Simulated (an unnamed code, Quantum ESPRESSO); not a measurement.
**BAs [001], zinc blende: pulling along c**

The c axis is held at a set length while the cell relaxes sideways. How do the lateral strain and the stress follow? The strained cell has c along the load; unstrained it is a = 3.3712 Å, b = 3.3712 Å, c = 4.7676 Å, α = 90.00°, β = 90.00°, γ = 90.00°, with 4 atoms.

Calculated with the unnamed code, PBEsol, PAW files of the set soft_1, cutoff 600 eV, Fermi–Dirac smearing 0.02 eV, k-mesh 8×8×6, no spin polarisation, no spin-orbit coupling.

Relaxed positions at 0 %:

```
atom       x       y       z
  As  0.5000  0.0000  0.7500
  As  0.0000  0.5000  0.2500
   B  0.0000  0.0000  0.0000
   B  0.5000  0.5000  0.5000
```

```
ε_c (%)   a (Å)   c (Å)  ε_a (%)  σ (GPa, tension positive)
     −3  3.3943  4.6246    0.685                      −7.29
     −2  3.3862  4.6723    0.444                      −4.88
      0  3.3714  4.7676    0.005                       0.03
      1  3.3647  4.8153   −0.192                       2.53
      2  3.3585  4.8629   −0.377                       5.03
      3  3.3527  4.9106   −0.548                       7.53
```

**Question.** Fit both responses and give the free strain and the stress at −1 %, a row left out above.

Least squares with y = y0 + y1 ε + y2 ε² (ε in %) gives ε_a = 0.006 + (−0.2054) ε + (0.0070) ε² and σ = 0.04 + (2.473) ε + (0.009) ε² GPa. The linear terms put the ratio of free to applied strain at −0.205 and the Young modulus at 247 GPa.

At −1 % the free strain comes out as 0.218 %. The run itself gives 0.224 %, so the estimate misses by 0.006 %, more than the largest misfit of the fitted rows (0.001 %).

The stress comes out as −2.43 GPa. The run itself gives −2.43 GPa, so the estimate misses by 0.00 GPa, a rounding's worth.

Along a cube axis ν = C12/(C11 + C12) and Y = (C11 − C12)(C11 + 2C12)/(C11 + C12), so C11 = Y(1 − ν)/[(1 + ν)(1 − 2ν)] = 277 GPa and C12 = 72 GPa. Measured: 285 and 79.5 GPa (arxiv:1911.11281).

The same fit over all rows at other levels or in other programs gives the strain ratio = −0.208 with PBEsol (Quantum ESPRESSO, GBRV).

Wall times in the study that this comes from, which may hold more runs than are used here (PBEsol, BAs), on shared hosts:

| program | run | atoms | k-mesh | cutoff | hardware | runs | wall time |
| --- | --- | --- | --- | --- | --- | --- | --- |
| unnamed code | cell relaxation | 2 | 10×10×10 | 600 eV | 4 threads of Arm Neoverse V1 | 1 | 4.6 s |
| unnamed code | cell relaxation and bands | 4 | 8×8×6 | 600 eV | 4 threads of Arm Neoverse V1 | 7 | 13 to 18 s each |

[Logs are printed without paths, hosts, clocks, repeated set-up lines and the standing remarks that a program may print on its own settings, such as how far it seeks lower states.]

[This study's Quantum ESPRESSO runs used version 7.5.]
